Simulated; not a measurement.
# Cu2Se (Fm-3m): a soft mode frozen in, part 3 of 3

Which phase does Cu2Se (Fm-3m) fall into along its unstable mode, and how much energy does it gain?

DFT PBEsol, scalar-relativistic, plane waves, PAW; PAW set soft_1.

So far. Step 5 (Energy along the mode, all amplitudes (two of the runs …): The lowest of the steps tried is at 0.14 Å, 6.59 meV/atom below the parent; the bottom of the well need not coincide with a step. Step 7 (The new phase in its own primitive cell): The largest force component left is 0.19 meV/Å and the pressure is -0.001 GPa, within the tolerances set. The cell now holds 15.42 Å³/atom. The relaxed cell has a, b, c = 4.154, 5.171, 4.307 Å (conventional setting).

### Step 8. Modes of the new phase, k-mesh 8×8×8

A relaxed structure may still be a saddle point, so its zone-centre modes are computed. No field response is asked, since the mesh shows no gap.

File input.yaml:

```yaml
crystal:
  lattice:
    - [4.1544801469, 0.0, 0.0]
    - [0.0, 5.1712112407, 0.0]
    - [0.0, 0.0, 4.3068432826]
  atoms:
    - { symbol: Cu, position: [0.5, 0.2556049218, 0.1626235139] }
    - { symbol: Cu, position: [0.0, 0.7556049218, 0.8373764861] }
    - { symbol: Cu, position: [0.5, 0.7443950782, 0.1626235139] }
    - { symbol: Cu, position: [0.0, 0.2443950782, 0.8373764861] }
    - { symbol: Se, position: [0.0, 0.5, 0.322081669] }
    - { symbol: Se, position: [0.5, 0.0, 0.677918331] }
kpoints:
  mp_grid: { grid: [8, 8, 8] }
hamiltonian:
  xc: pbesol
  pseudopotentials: { kind: paw, paw: { folder: soft_1 }, xc_functional: pbe }
scf:
  occupations: { method: methfessel_paxton, width: 0.2 }
output:
  eigenvalues: true
phonons:
  method: dfpt
```

Started as:

```
$ dft run input.yaml --threads 4 --pin off --max-ram 10240MiB --backend cpu --events-out ev --progress --plain --runs-dir out
```

Numbers of over 12 decimals in the logs are rounded to 6 here.

The log of the run:

```text
zone centre: on kpoints.mp_grid the ground state, and the responses unless they are solved on pairs of k-points, stand on 170 of the mesh's 512 k-points, reduced under 2 symmetry operations, with k and −k counted as one. Each operation leaves every solved displacement unchanged or reverses it
[...]
Crystal: 6 atoms, lattice volume = 92.527 Å³
Basis set: ecut = 420 eV, 1787 PW (Γ), exchange–correlation on 60×72×60 points (8 copies of the dense FFT grid, shifted against one another)
Bands: 65, of which v1, the nominal top of the filled ones, is band 54 counted from 1 (53 counted from 0)
Symmetry: 8 space group operations
k-points: 170 of 512 (irreducible under 2 space group operations, time reversal used)
[...]
SCF iter   1: F=—  HF=-37204.518581 eV  |F-HF|=—  |Δ(HF+E_count)|=         —  Δρ=5.18e-2  dr2=3.11e0  ethr=3.10e-3  ⟨swp⟩=5.2  Hψ=34431  notcnv=0  defer=5
[...]
SCF iter  15: F=-37203.607230 eV  HF=-37203.607230 eV  |F-HF|=7.28e-12  |Δ(HF+E_count)|=    0.00e0  S|Δr|=    0.00e0  Δρ=6.84e-8  dr2=3.49e-12  ethr=1.00e-12  ⟨swp⟩=10.6  Hψ=59710  notcnv=0
SCF 1 converged in 15 iterations: F = -37203.607230 eV  dr2 = 3.49e-12
[...]
DFPT response loops at Γ: preconditioner auto → Kerker (q_TF=auto, 2.800 Å⁻¹) (partly filled bands, converged f_vac=0.063); β = 1.00, the filter's whole step (`scf.mixing.beta` (0.50) is not read by the response loops under this deck's `scf.mixing.preconditioner`; to damp them name `kerker` or `kerker_dos`, under which they read `scf.mixing.beta`, and type it under 1.00, their step now; both keys bind the ground state too); Broyden in place of MSR1
SCF converged after 15 iterations
[...]
Free energy (F): -37203.607230 eV
[...]
Internal energy: -37203.608431 eV  (E = F + TS)
E sigma→0 (E₀):  -37203.607530 eV
Entropy (-TS):   0.001201 eV (0.200 meV/atom)
Fermi energy:    13.327388 eV
[...]
--- Band table (eV; the first three rows and the last of 170) ---
  k-point 0: bands = [... 50 lower, 11.8413, 11.8417, 12.6359, 13.3685, 13.4102, 13.7494, 15.0553, 16.6646, ... 7 higher]
  k-point 1: bands = [... 50 lower, 11.8234, 11.9374, 12.8498, 13.1454, 13.3178, 14.2882, 15.0517, 16.7976, ... 7 higher]
  k-point 2: bands = [... 50 lower, 11.4915, 11.7892, 12.6505, 13.1705, 13.9252, 14.7870, 15.6055, 16.6578, ... 7 higher]
  k-point 169: bands = [... 50 lower, 11.1363, 11.1363, 11.3381, 11.3381, 16.4338, 16.4338, 18.3691, 18.3691, ... 7 higher]
--- Phonons (Γ-DFPT): 6 representative perturbations + reference, on 170 of 512 k-points (Σ response iterations 27) ---
  k mesh reduced under 2 symmetry operations, with k and −k counted as one. Each operation leaves every solved displacement unchanged or reverses it
  ASR residual: 5.685e-5 → 0.000e0 eV/Å²; symmetrization residual: 5.258e-5 eV/Å²
  ASR residual per site (eV/Å²): 1.90e-5 1.90e-5 1.90e-5 1.90e-5 5.68e-5 5.68e-5
  Γ frequencies (cm⁻¹): 0.00 0.00 0.00 41.35 41.56 55.15 89.88 93.66 105.16 123.56 130.43 139.67 160.90 171.47 175.08 191.08 200.00 205.24
  non-analytic LO–TO correction: not included (Born effective charges unavailable; polar crystals: no LO–TO splitting at Γ)
```

It took 5.1 min on 4 threads of Arm Neoverse V1, shared host; peak memory 3 GiB.

This step gave:

```yaml
sum_rule_residual_before_enforcement: 5.68e-5 eV/Å²
point_group: mmm
highest_optical_mode_at_the_zone_centre_no_lo_to_term: 205.2 cm⁻¹
lowest_optical_zone_centre_mode: 41.35 cm⁻¹
```

Patterns of degenerate modes are one choice out of their space. Modes at Γ, with each element's share of the kinetic energy:

| mode | frequency (cm⁻¹) | symmetry | Cu % | Se % |
| --- | --- | --- | --- | --- |
| 1 | 0.0 | acoustic | 62 | 38 |
| 2 | 0.0 | acoustic | 62 | 38 |
| 3 | 0.0 | acoustic | 62 | 38 |
| 4 | 41.4 | B3g | 100 | 0 |
| 5 | 41.6 | B2u | 70 | 30 |
| 6 | 55.1 | Au | 100 | 0 |
| 7 | 89.9 | B3u | 38 | 62 |
| 8 | 93.7 | B2g | 33 | 67 |
| 9 | 105.2 | Ag | 78 | 22 |
| 10 | 123.6 | B2u | 68 | 32 |
| 11 | 130.4 | B1u | 58 | 42 |
| 12 | 139.7 | B3g | 100 | 0 |
| 13 | 160.9 | B3g | 0 | 100 |
| 14 | 171.5 | Ag | 89 | 11 |
| 15 | 175.1 | B1g | 100 | 0 |
| 16 | 191.1 | Ag | 33 | 67 |
| 17 | 200.0 | B1u | 80 | 20 |
| 18 | 205.2 | B2g | 67 | 33 |

Displacements in mode 4 (41.4 cm⁻¹), the largest set to 1:
```
Cu1  0.00  1.00 -0.18
Cu2  0.00 -1.00 -0.18
Cu3  0.00  1.00  0.18
Cu4  0.00 -1.00  0.18
Se5  0.00 -0.05  0.00
Se6  0.00  0.05  0.00
```

Displacements in mode 18 (205.2 cm⁻¹), the largest set to 1:
```
Cu1  1.00  0.00  0.00
Cu2 -1.00  0.00  0.00
Cu3  1.00  0.00  0.00
Cu4 -1.00  0.00  0.00
Se5 -0.88  0.00  0.00
Se6  0.88  0.00  0.00
```

Before it was imposed, the acoustic sum rule was missed by 5.7e-5 eV/Å². Small misses are needed for a sound result but don't prove that mesh and cutoff are converged. The lowest optical mode is real, 41.4 cm⁻¹.

### Step 9. Results

| Item | Value |
| --- | --- |
| unstable mode of the parent | q = (0, -0.5, -0.5), 64i cm⁻¹ |
| depth at the lowest point sampled | 6.59 meV/atom |
| largest atomic shift at that point | 0.14 Å |
| space group reached (within 0.01 Å) | Pmmn |
| energy gained over the parent (first relaxation, on the mesh of the frozen mode) | 42.8 meV/atom |
| volume per atom, phase reached | 15.4 Å³ |
| lowest optical zone-centre mode, phase reached | 41.4 cm⁻¹ |
| highest optical mode at the zone centre (no LO-TO term), phase reached | 205 cm⁻¹ |

In words: Along this mode the structure falls into Pmmn, 42.8 meV/atom below the parent. At the parent's cell the well is 6.587 meV/atom deep on the steps tried, with its lowest point at a shift of 0.14 Å. Relaxing atoms and cell changes the gain by +36.23 meV/atom against the lowest step (energies at zero smearing). Most of the total comes from this relaxation. The new phase has no imaginary mode at the zone centre of its cell; other wavevectors were not checked. Of the 3 patterns followed to their end from this parent, this one reaches the lowest energy. Each path keeps the symmetry of its pattern, so a lower phase may lie along a pattern not tried. With no gap, or one that is small against the smearing, the frequencies hang on the k mesh and the smearing, most of all near Kohn anomalies. The PAW files were made for PBE and serve the other functionals too.

[Logs are printed without paths, hosts, clocks, repeated set-up lines and the standing remarks that a program may print on its own settings, such as how far it seeks lower states.]

[Hosts, paths, dates, database ids (printed as entryN), source tags and the programs' standing remarks are cut or masked in the printed files.]
